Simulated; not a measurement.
# AlH3 (R-3c): the dielectric response by several routes

How strongly does AlH3 (R-3c) screen? Routes: perturbation theory, a sum over states and the RPA step of G0W0.

Method: linear response on r2SCAN, plane waves, PAW.

## 1. Set-up

It takes space group R-3c (No. 167, trigonal). Conventional cell: a = 4.449 Å, b = 4.449 Å, c = 11.804 Å, α = 90.00°, β = 90.00°, γ = 120.00°. Nearest to Al lie 6 H at 1.72 Å. H has 2 Al at 1.72 Å nearest. Farther neighbours are not listed.

The cell and positions come from the Crystallography Open Database and are kept as given unless a step says otherwise. The default PAW set here is soft_2. Its files were made with PBE.

## 2. Response to a homogeneous field

ε∞ sets how strongly the crystal screens. Perturbation theory gives it with local fields and without a sum over empty bands.

This step: dielectric response by perturbation theory, r2SCAN, plane waves, PAW.

Contents of input.yaml:

```yaml
crystal:
  lattice:
    - [2.22465, 1.2844022764, 3.9345666667]
    - [-2.22465, 1.2844022764, 3.9345666667]
    - [0.0, -2.5688045527, 3.9345666667]
  atoms:
    - { symbol: Al, position: [0.0, 0.0, 0.0] }
    - { symbol: Al, position: [0.5, 0.5, 0.5] }
    - { symbol: H, position: [0.878, 0.622, 0.25] }
    - { symbol: H, position: [0.25, 0.878, 0.622] }
    - { symbol: H, position: [0.622, 0.25, 0.878] }
    - { symbol: H, position: [0.122, 0.378, 0.75] }
    - { symbol: H, position: [0.75, 0.122, 0.378] }
    - { symbol: H, position: [0.378, 0.75, 0.122] }
kpoints:
  mp_grid: { grid: [6, 6, 6] }
hamiltonian:
  xc: r2scan
scf:
  occupations: { method: fixed }
dielectric: {}
```

The run is started by

```
> dft run input.yaml --threads 3 --pin off --max-ram 64512MiB --backend cuda --events-out ev --progress --plain --runs-dir out --devices 1 --max-vram 24GiB  # rebuilt from the run's record
```

Numbers of over 12 decimals in the logs are rounded to 6 here.

Log:

```text
GPUs: using 1 of 1 available (devices: 1).
Engine: dft, x86_64-unknown-linux-gnu
Pseudopotentials: kind: paw
Pseudopotential: Al, paw, valence charge 3, recommended cutoff 500 eV (meta_gga), Al.paw
Pseudopotential: H, paw, valence charge 1, recommended cutoff 500 eV (meta_gga), H.paw
Functional definition: r2SCAN
  parameter k0 = 0.174
  parameter k1 = 0.065
  parameter a1 = 4.9479
  exchange = r2scan_x(k0 = k0, k1 = k1, a1 = a1)
  correlation = r2scan_c
device memory: the entry about to start is reckoned to put 2.4 GiB on a device that reports 71.9 GiB free (of which the cap on the GPU budget leaves the run 24.0 GiB)
GPU FFT provider: cuFFT
GPU libraries: cuBLAS 13.8.2, cuFFT 12.4.0, cuSOLVER 12.3.4
Crystal: 8 atoms, lattice volume = 67.454 Å³
Basis set: ecut = 500 eV, 1701 PW (Γ), exchange–correlation on 144×144×144 points (64 copies of the dense FFT grid, shifted against one another)
Bands: 14, of which v1, the nominal top of the filled ones, is band 6 counted from 1 (5 counted from 0)
Symmetry: 12 space group operations
k-points: 68 of 216 (irreducible under 2 space group operations, time reversal used)
Non-local potential: Al, projectors of the file, l = 0: 2, l = 1: 2, l = 2: 1
Non-local potential: H, projectors of the file, l = 0: 2, l = 1: 1
PAW form: soft (Blöchl's): semilocal exchange-correlation on the pseudo side does not see the compensation charge
PAW frozen core: Al, regenerated for the run's functional (the file was generated under x = pbe(κ = 0.804, μ = 0.219515), c = pbe(β = 0.066725))
PAW one-centre angular grid: Al, 302 points (default); XC on 160 Gauss nodes
PAW one-centre angular grid: H, 302 points (default); XC on 160 Gauss nodes
Initial density: superposition of atomic densities (neutral atoms: chi_scale 0, normalization atom), corrected by the library's trained network
Initial wavefunctions: pseudopotential atomic-orbital guess
GPU buffer pool allocated for 46656 grid points (all kernels)
GPU transforms: local potential and band sums: pruned to the plane-wave sphere, on 36×36×36
Functional: x = r2scan, c = r2scan; τ floored in thin density (d = 2e-4 eV/Å³)
SCF iter   1: F=—  HF=-1177.012503 eV  |F-HF|=—  |Δ(HF+E_count)|=         —  Δρ=4.11e-3  dr2=1.15e-2  dr2_τ=3.12e-2  ethr=1.77e-3  ⟨swp⟩=4.4  Hψ=5001  notcnv=0  defer=361
preconditioner: auto → none  [insulator: Δε(μ)=2.805 eV  Ē_g=12.020 eV  n_scr=14 (ndim 8)  ℏωp=15.7 eV  f_vac=0.000  ε∞_Penn≈2.7]
SCF iter   2: F=—  HF=-1177.042286 eV  |F-HF|=—  |Δ(HF+E_count)|=   2.98e-2  Δρ=3.34e-3  dr2=6.79e-3  dr2_τ=5.93e-5  ethr=9.55e-5  ⟨swp⟩=2.0  Hψ=2071  notcnv=0  defer=379
SCF iter   3: F=—  HF=-1177.041988 eV  |F-HF|=—  |Δ(HF+E_count)|=   2.98e-4  Δρ=2.05e-3  dr2=2.26e-3  dr2_τ=3.85e-5  ethr=5.66e-5  ⟨swp⟩=2.0  Hψ=1269  notcnv=0  defer=407
SCF iter   4: F=—  HF=-1177.042505 eV  |F-HF|=—  |Δ(HF+E_count)|=   5.17e-4  Δρ=7.27e-4  dr2=2.75e-4  dr2_τ=4.11e-6  ethr=1.89e-5  ⟨swp⟩=3.0  Hψ=1269  notcnv=0  defer=407
SCF iter   5: F=—  HF=-1177.042487 eV  |F-HF|=—  |Δ(HF+E_count)|=   1.84e-5  Δρ=6.08e-5  dr2=2.18e-6  dr2_τ=5.04e-8  ethr=2.29e-6  ⟨swp⟩=3.0  Hψ=1252  notcnv=0  defer=314
SCF iter   6: F=—  HF=-1177.042497 eV  |F-HF|=—  |Δ(HF+E_count)|=   1.02e-5  Δρ=1.42e-5  dr2=9.79e-8  dr2_τ=1.61e-9  ethr=1.82e-8  ⟨swp⟩=2.6  Hψ=1246  notcnv=0  defer=228
SCF iter   7: F=—  HF=-1177.042497 eV  |F-HF|=—  |Δ(HF+E_count)|=   1.30e-7  Δρ=2.33e-6  dr2=2.59e-9  dr2_τ=6.37e-11  ethr=8.16e-10  ⟨swp⟩=2.0  Hψ=1132  notcnv=0  defer=228
SCF iter   8: F=-1177.042497 eV  HF=-1177.042497 eV  |F-HF|=1.82e-12  |Δ(HF+E_count)|=  5.78e-10  Δρ=1.85e-7  dr2=1.87e-11  dr2_τ=5.22e-13  ethr=1.00e-12  ⟨swp⟩=6.2  Hψ=5863  notcnv=0
SCF 1 converged in 8 iterations: F = -1177.042497 eV  dr2 = 1.87e-11
  greatest PAW one-centre occupation: 0.379 electrons in one spin orbital (limit 2), on the Al atom at site 1 (counted from 0), in its partial waves of l = 0
the response reads at least the filled bands of the reference SCF and the lowest empty band at each k-point, and that SCF's band table does not vouch for those bands. The notice of the band table in this run's record says why
device memory: the entry about to start is reckoned to put 0.4 GiB on a device that reports 73.8 GiB free (of which the cap on the GPU budget leaves the run 24.0 GiB)
NSCF: frozen V_eff on 1 k-points
device memory: the entry about to start is reckoned to put 0.4 GiB on a device that reports 73.8 GiB free (of which the cap on the GPU budget leaves the run 24.0 GiB)
NSCF: frozen V_eff on 1 k-points
device memory: the entry about to start is reckoned to put 0.4 GiB on a device that reports 74.8 GiB free (of which the cap on the GPU budget leaves the run 24.0 GiB)
NSCF: frozen V_eff on 1 k-points
device memory: the entry about to start is reckoned to put 0.4 GiB on a device that reports 74.3 GiB free (of which the cap on the GPU budget leaves the run 24.0 GiB)
NSCF: frozen V_eff on 1 k-points
device memory: the entry about to start is reckoned to put 0.4 GiB on a device that reports 74.3 GiB free (of which the cap on the GPU budget leaves the run 24.0 GiB)
NSCF: frozen V_eff on 1 k-points
device memory: the entry about to start is reckoned to put 0.1 GiB on a device that reports 74.3 GiB free (of which the cap on the GPU budget leaves the run 24.0 GiB)
device memory: the entry about to start is reckoned to put 2.5 GiB on a device that reports 74.3 GiB free (of which the cap on the GPU budget leaves the run 24.0 GiB)
DFPT response loops at Γ: preconditioner auto → none (the input reference at scf.mixing.eps_inf says where Resta's filter doesn't serve); β = 0.50; Broyden in place of MSR1
── the response to a field inside a basis, on 6×6×6 k-points: an SCF that follows is theirs, and a resumed run solves both again ──
device memory: the entry about to start is reckoned to put 0.2 GiB on a device that reports 70.4 GiB free (of which the cap on the GPU budget leaves the run 24.0 GiB)
GPU FFT provider: cuFFT
GPU libraries: cuBLAS 13.8.2, cuFFT 12.4.0, cuSOLVER 12.3.4
Bands: 7, of which v1, the nominal top of the filled ones, is band 6 counted from 1 (5 counted from 0)
k-points: 28 of 216
Initial density: handed on by an earlier stage of this run
Initial wavefunctions: pseudopotential atomic-orbital guess (no wavefunctions were taken with the density)
GPU buffer pool allocated for 46656 grid points (all kernels)
GPU transforms: band sums: pruned to the plane-wave sphere, on 36×36×36
Eigensolver: Dense (28 Hₖ)
SCF iter   1: F=—  HF=-1177.040233 eV  |F-HF|=—  |Δ(HF+E_count)|=         —  Δρ=2.54e-4  dr2=1.35e-5  dr2_τ=2.58e-6  ethr=1.00e-1
preconditioner: auto → none  [insulator: Δε(μ)=3.221 eV  Ē_g=8.604 eV  n_scr=14 (ndim 8)  ℏωp=15.7 eV  f_vac=0.000  ε∞_Penn≈4.3]
SCF iter   2: F=—  HF=-1177.040246 eV  |F-HF|=—  |Δ(HF+E_count)|=   1.23e-5  Δρ=1.18e-4  dr2=2.64e-6  dr2_τ=6.35e-7  ethr=1.13e-7
SCF iter   3: F=-1177.040249 eV  HF=-1177.040249 eV  |F-HF|=8.36e-8  |Δ(HF+E_count)|=   3.07e-6  Δρ=1.17e-5  dr2=3.23e-8  dr2_τ=5.11e-9  ethr=2.20e-8
SCF 1 converged in 3 iterations: F = -1177.040249 eV  dr2 = 3.23e-8
device memory: the entry about to start is reckoned to put 0.1 GiB on a device that reports 70.4 GiB free (of which the cap on the GPU budget leaves the run 24.0 GiB)
device memory: the entry about to start is reckoned to put 2.4 GiB on a device that reports 70.4 GiB free (of which the cap on the GPU budget leaves the run 24.0 GiB)
DFPT response loops at Γ: mixed as the last ones told, above
SCF converged after 8 iterations
Free energy (F): -1177.042497 eV
Harris-Foulkes:  -1177.042497 eV  (|F-HF|=1.82e-12)
Internal energy: -1177.042497 eV  (E = F + TS)
E sigma→0 (E₀):  -1177.042497 eV
Fermi energy:    0.763382 eV
--- Per-component energies (eV) ---
  E_band       = -29.162934
  E_kinetic    = 134.890632
  E_local      = -95.186139  (includes V_loc(G=0)·N_el)
  E_nonlocal   = 27.117180
  E_hartree    = 24.985458
  E_xc         = -130.148022
  E_vxc        = -140.682208  (∫ρ·V_xc dr)
  E_paw        = -949.418842  (= ΣΔE_a)
  E_vpaw       = -11.058690  (= ΣTr[D̂ρ^β])
  E_aug_tail   = -0.002798  (compensation charges beyond the density's cutoff)
  E_vtau       = 5.788193  (kinetic-family band-sum trace: ∫τ·v_τ [+ j·A + Jᵃ·Aᵃ] dr)
  E_ewald      = -189.159750
  E_core_change = -0.120216  (= ΣΔE_core)
  E_smearing   = -0.000000  (= −TS)
  E_closure    = 0.000000  (closes the sum)
  Σ components = -1177.042497   (vs F -1177.042497, Δ=0.00e0)
--- Band table (eV; the first three rows and the last of 68) ---
  k-point 0: bands = [... 2 lower, -1.0294, -1.0294, 0.6783, 0.6783, 3.7252, 7.3564, 7.4029, 7.4029, ... 4 higher]
  k-point 1: bands = [... 2 lower, -1.4911, -1.0799, 0.3479, 0.4993, 4.3290, 6.9753, 7.2025, 7.7273, ... 4 higher]
  k-point 2: bands = [... 2 lower, -1.2522, -1.0937, -0.2879, -0.0292, 5.0045, 6.0607, 7.8546, 8.3671, ... 4 higher]
  k-point 67: bands = [... 2 lower, -0.4931, -0.4931, -0.4931, -0.4931, 6.3368, 6.3368, 9.8991, 9.8991, ... 4 higher]
--- Dielectric response (ions clamped): 3 representative field directions + reference, inside a basis on a mesh of 216 k-points (Σ response iterations 12) ---
  ε∞ (high-frequency dielectric tensor):
        4.053237     0.000000     0.000000
        0.000000     4.053237     0.000000
        0.000000     0.000000     4.202843
  Born effective charges Z* (e; rows j = field, columns β = displacement):
    site 0:
         2.63276    0.45242   -0.00000
        -0.45242    2.63276    0.00000
         0.00000    0.00000    2.80907
    site 1:
         2.63276   -0.45242    0.00000
         0.45242    2.63276    0.00000
        -0.00000    0.00000    2.80907
    site 2:
        -0.63998   -0.00000   -0.00000
         0.00000   -1.11519   -0.39895
        -0.00000   -0.39357   -0.93636
    site 3:
        -0.99639   -0.20578    0.34550
        -0.20578   -0.75878    0.19948
         0.34085    0.19679   -0.93636
    site 4:
        -0.99639    0.20578   -0.34550
         0.20578   -0.75878    0.19948
        -0.34085    0.19679   -0.93636
    site 5:
        -0.63998   -0.00000   -0.00000
         0.00000   -1.11519   -0.39895
        -0.00000   -0.39357   -0.93636
    site 6:
        -0.99639   -0.20578    0.34550
        -0.20578   -0.75878    0.19948
         0.34085    0.19679   -0.93636
    site 7:
        -0.99639    0.20578   -0.34550
         0.20578   -0.75878    0.19948
        -0.34085    0.19679   -0.93636
  Z* charge neutrality: 1.815e-3 e pre-enforcement
  solved inside a basis spanned on kpoints, on 6×6×6 k-points, its susceptibility summed on 10×10×10: ε∞ is read to err by 1.0e-2, Z* by 1.1e-2 e (field_mesh: kpoints solves on kpoints); Z* is corrected for what the basis lacks
```

Wall time 22 s (1 × NVIDIA H100 80GB HBM3 (shared by 3 runs) with 3 threads of AMD EPYC 7R13 (Zen 3), shared host); peak memory 2 GiB; 45 s of CPU time.

In the SCF lines HF is the Harris–Foulkes energy and dr2 the Hartree energy of the density residual, in eV; the loop may stop once dr2 is under the threshold and the program's other checks hold. Hψ counts applications of the Hamiltonian.

Numbers from this step:

```yaml
stated_error_of_eps_infinity: 0.01
```

One over ε∞ averages 0.24, near the quarter of exact exchange in PBE0.

High-frequency dielectric tensor:

```
4.05 0.00 0.00
0.00 4.05 0.00
0.00 0.00 4.20
```

Born effective charge (e), principal values of the symmetric part by kind of site:

```
atom  atoms with these values    low  middle   high   mean
 Al1                        2   2.63    2.63   2.81   2.69
  H3                        6  -1.43   -0.64  -0.62  -0.90
```

In full for Al1:

```
 2.63  0.45  0.00
-0.45  2.63  0.00
 0.00  0.00  2.81
```

## 3. Independent-particle spectrum

The independent-particle spectrum shows where the oscillator strength lies, before excitons and local fields.

This step: independent-particle optics on r2SCAN, plane waves, PAW.

input.yaml, as its differences from that of step 2:

```diff
@@ -20,2 +20,4 @@
   occupations: { method: fixed }
-dielectric: {}
+  n_extra_bands: 46
+output:
+  optics: { e_range: [0, 25], de: 0.1, sigma: 0.2 }
```

Log:

```text
[...]
GPUs: using 1 of 1 available (devices: 1).
[...]
GPU FFT provider: cuFFT
GPU libraries: cuBLAS 13.8.2, cuFFT 12.4.0, cuSOLVER 12.3.4
Crystal: 8 atoms, lattice volume = 67.454 Å³
Basis set: ecut = 500 eV, 1701 PW (Γ), exchange–correlation on 144×144×144 points (64 copies of the dense FFT grid, shifted against one another)
Bands: 52, of which v1, the nominal top of the filled ones, is band 6 counted from 1 (5 counted from 0)
[... 1 set-up line as in the run before ...]
[...]
k-points: 32 of 216
[...]
GPU buffer pool allocated for 46656 grid points (all kernels)
[...]
SCF iter   1: F=—  HF=-1177.012693 eV  |F-HF|=—  |Δ(HF+E_count)|=         —  Δρ=4.09e-3  dr2=1.14e-2  dr2_τ=3.12e-2  ethr=1.77e-3  ⟨swp⟩=4.0  Hψ=5910  notcnv=0  defer=1144
[...]
SCF iter   9: F=-1177.042497 eV  HF=-1177.042497 eV  |F-HF|=2.27e-13  |Δ(HF+E_count)|=  4.09e-12  Δρ=5.47e-8  dr2=1.65e-12  dr2_τ=1.30e-14  ethr=1.00e-12  ⟨swp⟩=11.9  Hψ=12199  notcnv=0
SCF 1 converged in 9 iterations: F = -1177.042497 eV  dr2 = 1.65e-12
[...]
Optics k sum: 0 of 32 k-points
Optics k sum: 2 of 32 k-points
[...]
Optics k sum: 32 of 32 k-points
[...]
SCF converged after 9 iterations
Free energy (F): -1177.042497 eV
[...]
Internal energy: -1177.042497 eV  (E = F + TS)
E sigma→0 (E₀):  -1177.042497 eV
Fermi energy:    0.763383 eV
[...]
--- Band table (eV; the first three rows and the last of 32) ---
  k-point 0: bands = [... 2 lower, -1.0294, -1.0294, 0.6783, 0.6783, 3.7252, 7.3564, 7.4029, 7.4029, ... 42 higher]
  k-point 1: bands = [... 2 lower, -1.4911, -1.0799, 0.3479, 0.4993, 4.3290, 6.9753, 7.2025, 7.7273, ... 42 higher]
  k-point 2: bands = [... 2 lower, -1.2522, -1.0937, -0.2879, -0.0292, 5.0045, 6.0607, 7.8546, 8.3671, ... 42 higher]
  k-point 31: bands = [... 2 lower, -0.4931, -0.4931, -0.4931, -0.4931, 6.3368, 6.3368, 9.8991, 9.8991, ... 42 higher]
```

Wall time 23 s (1 × NVIDIA H100 80GB HBM3 (shared by 3 runs) with 3 threads); peak memory 1.4 GiB; 47 s of CPU time.

Numbers from this step:

```
ε∞ without local fields (xx, yy, zz)                                   : 4.058, 4.058, 4.167
electrons in the f-sum (xx, yy, zz)                                    : 11.98, 11.98, 11.97
bands in the explicit sum (the static value is completed to all bands) : 52
```

The sum gives ε∞ = 4.06 and 4.17 without local fields.

Independent particles, no local fields, Gaussian width 0.2 eV. The ε₂ by photon energy; read off at these points:

| photon energy (eV) | xx=yy | zz |
| --- | --- | --- |
| 3.0 | 2.5e-4 | 8.6e-5 |
| 4.0 | 0.00964 | 0.00677 |
| 5.0 | 0.411 | 0.112 |
| 6.0 | 4.21 | 9.33 |
| 6.4 | 10.1 | 12.0 |
| 6.7 | 11.5 | 10.1 |
| 7.0 | 9.89 | 8.03 |
| 8.0 | 6.72 | 5.86 |
| 9.0 | 5.57 | 5.53 |
| 10.0 | 2.80 | 2.97 |
| 11.0 | 2.03 | 2.06 |
| 12.0 | 1.43 | 1.50 |
| 13.0 | 1.07 | 1.15 |
| 14.0 | 0.834 | 0.790 |
| 15.0 | 0.652 | 0.597 |
| 16.0 | 0.515 | 0.493 |
| 17.0 | 0.367 | 0.418 |
| 18.0 | 0.317 | 0.331 |
| 19.0 | 0.288 | 0.281 |
| 20.0 | 0.213 | 0.210 |
| 21.0 | 0.187 | 0.170 |
| 22.0 | 0.163 | 0.135 |
| 23.0 | 0.119 | 0.122 |
| 24.0 | 0.0992 | 0.0950 |
| 25.0 | 0.0998 | 0.0969 |

Independent particles, no local fields, Gaussian width 0.2 eV. Table of loss function by photon energy; read off at these points:

```csv
photon energy (eV),xx=yy,zz
3.0,1.2e-5,3.7e-6
4.0,3.4e-4,2.1e-4
5.0,0.00807,0.00180
6.0,0.0284,0.0440
7.0,0.0958,0.124
8.0,0.149,0.168
9.0,0.156,0.170
10.0,0.245,0.229
11.0,0.327,0.337
12.0,0.470,0.476
13.0,0.641,0.579
14.0,0.861,0.823
15.0,1.20,1.32
16.0,1.70,1.88
17.0,2.71,2.39
17.7,2.93,2.77
18.0,2.71,2.80
19.0,2.47,2.45
20.0,1.82,1.99
21.0,1.19,1.24
22.0,0.943,0.736
23.0,0.548,0.519
24.0,0.361,0.349
25.0,0.316,0.295
```

## 4. RPA screening from the G0W0 run

G0W0 replaces the xc potential by the self-energy, built once from these orbitals. Only a window of levels is corrected, while the sums run over the empty bands that the input names.

This step: G0W0 on r2SCAN, plane waves, PAW.

input.yaml, as its differences from that of step 3:

```diff
@@ -15,3 +15,3 @@
 kpoints:
-  mp_grid: { grid: [6, 6, 6] }
+  mp_grid: { grid: [4, 4, 4] }
 hamiltonian:
@@ -20,4 +20,7 @@
   occupations: { method: fixed }
-  n_extra_bands: 46
-output:
-  optics: { e_range: [0, 25], de: 0.1, sigma: 0.2 }
+gw:
+  n_empty_bands: 605
+  ecut_chi: 250.0
+  qp_bands: [v2, c2]
+  qp_kpoints: band_edges
+  screening: { model: contour_deformation }
```

Log:

```text
GPUs: using 1 of 1 available (devices: 1).
[...]
GPU FFT provider: cuFFT
GPU libraries: cuBLAS 13.8.2, cuFFT 12.4.0, cuSOLVER 12.3.4
Crystal: 8 atoms, lattice volume = 67.454 Å³
Basis set: ecut = 500 eV, 1701 PW (Γ), exchange–correlation on 144×144×144 points (64 copies of the dense FFT grid, shifted against one another)
Bands: 14, of which v1, the nominal top of the filled ones, is band 6 counted from 1 (5 counted from 0)
[...]
1     8      6.5135    -5.5211    -3.9072    -9.9362  0.8170     7.0239     7.0215  root
[...]
12     5     -0.4932   -16.2520     2.2976   -12.6168  0.7783    -1.8544    -1.8307  root
    12     6     -0.4932   -16.2520     2.2976   -12.6168  0.7783    -1.8544    -1.8307  root
    12     7      6.3367    -5.7619    -3.9103   -10.1770  0.8177     6.8438     6.8415  root
    12     8      6.3367    -5.7619    -3.9103   -10.1770  0.8177     6.8438     6.8415  root
[key lines of the parts left out:]
SCF converged after 6 iterations
Free energy (F): -1177.041654 eV
Fermi energy:    0.759845 eV
```

Wall time 17 s (1 × NVIDIA H100 80GB HBM3 (shared by 3 runs) with 3 threads); peak memory 2.2 GiB; 29 s of CPU time.

Numbers from this step:

* bands summed: 611
* RPA ε∞ on this mesh (eigenvalues): 3.648, 3.648, 3.800
* plane waves in the screening matrix: 587
* G0W0 gap on the mesh: 4.848 eV
* k of the valence top: 0, -0.5, -0.5
* k of the conduction bottom: 0, 0, 0
* starting gap on the mesh: 2.965 eV
* least direct G0W0 gap on the computed points: 4.958 eV

The gap on the mesh goes from 2.97 eV to 4.85 eV, a correction of +1.88 eV. Between the two edge states, bare exchange in place of the xc potential would open the gap by 7.24 eV, and correlation takes back 5.37 eV.

Mean over the mesh in bins of 0.25 1/Å. The static inverse dielectric function, diagonal by length of q+G:

```csv
length of q+G (Å⁻¹),"static inverse dielectric function, diagonal"
0.45,0.315
0.78,0.387
1.06,0.457
1.24,0.503
1.50,0.566
1.77,0.626
2.01,0.674
2.25,0.718
2.50,0.759
2.75,0.798
3.00,0.833
3.25,0.865
3.50,0.893
3.74,0.915
4.00,0.933
4.50,0.957
4.75,0.965
5.01,0.972
5.25,0.977
5.50,0.981
5.75,0.984
6.01,0.987
6.25,0.989
6.50,0.990
6.75,0.992
7.00,0.993
7.25,0.995
7.50,0.996
7.76,0.997
7.99,0.997
```

## 5. The values together

Times are wall times on 1 × NVIDIA H100 80GB HBM3 (shared by 3 runs) with 3 threads of AMD EPYC 7R13 (Zen 3), shared host, good to a factor of about two.

```csv
method,mesh,"ε∞, low",middle,high,mean,time
perturbation theory (local fields and xc kernel),6×6×6 (response on 216 points),4.05,4.05,4.20,4.10,22 s
sum over states (no local fields),6×6×6,4.06,4.06,4.17,4.09,23 s
"RPA with local fields, on the GW mesh",4×4×4,3.65,3.65,3.80,3.70,17 s
```

## 6. Results

| Item | Value |
| --- | --- |
| perturbation theory (local fields and xc kernel) | 4.05, 4.05, 4.20 |
| sum over states (no local fields) | 4.06, 4.06, 4.17 |
| RPA with local fields, on the GW mesh | 3.65, 3.65, 3.80 |

What this shows: Mean Born effective charge: Al1 2.69, H3 -0.90 e. The ε₂ (xx=yy) has its highest peak at 6.7 eV. The loss function (xx=yy) has its highest peak at 17.7 eV. The sum without local fields gives 4.09 in the mean against 4.10 by perturbation theory. The RPA values on the 4×4×4 mesh average 0.90 times those of perturbation theory (means 3.70 and 4.10). Without the xc kernel RPA should lie a little lower, as the mean does. r2SCAN usually puts the gap too low, which tends to raise ε∞. Ions are clamped, so the lattice part of the static constant is not in these numbers.

[Paths, hosts, dates, memory and timing lines, banners, echoed tables and standing remarks are left out of the program output.]

[Logs are printed without paths, hosts, clocks, repeated set-up lines and the standing remarks that a program may print on its own settings, such as how far it seeks lower states.]

[Runs of the session that timed out or met a known fault of the program may be left out.]

[Cells called generated may have been cut or substituted from an entry of the Crystallography Open Database or the Materials Project.]

[Hosts, paths, dates, database ids (printed as entryN), source tags and the programs' standing remarks are cut or masked in the printed files.]
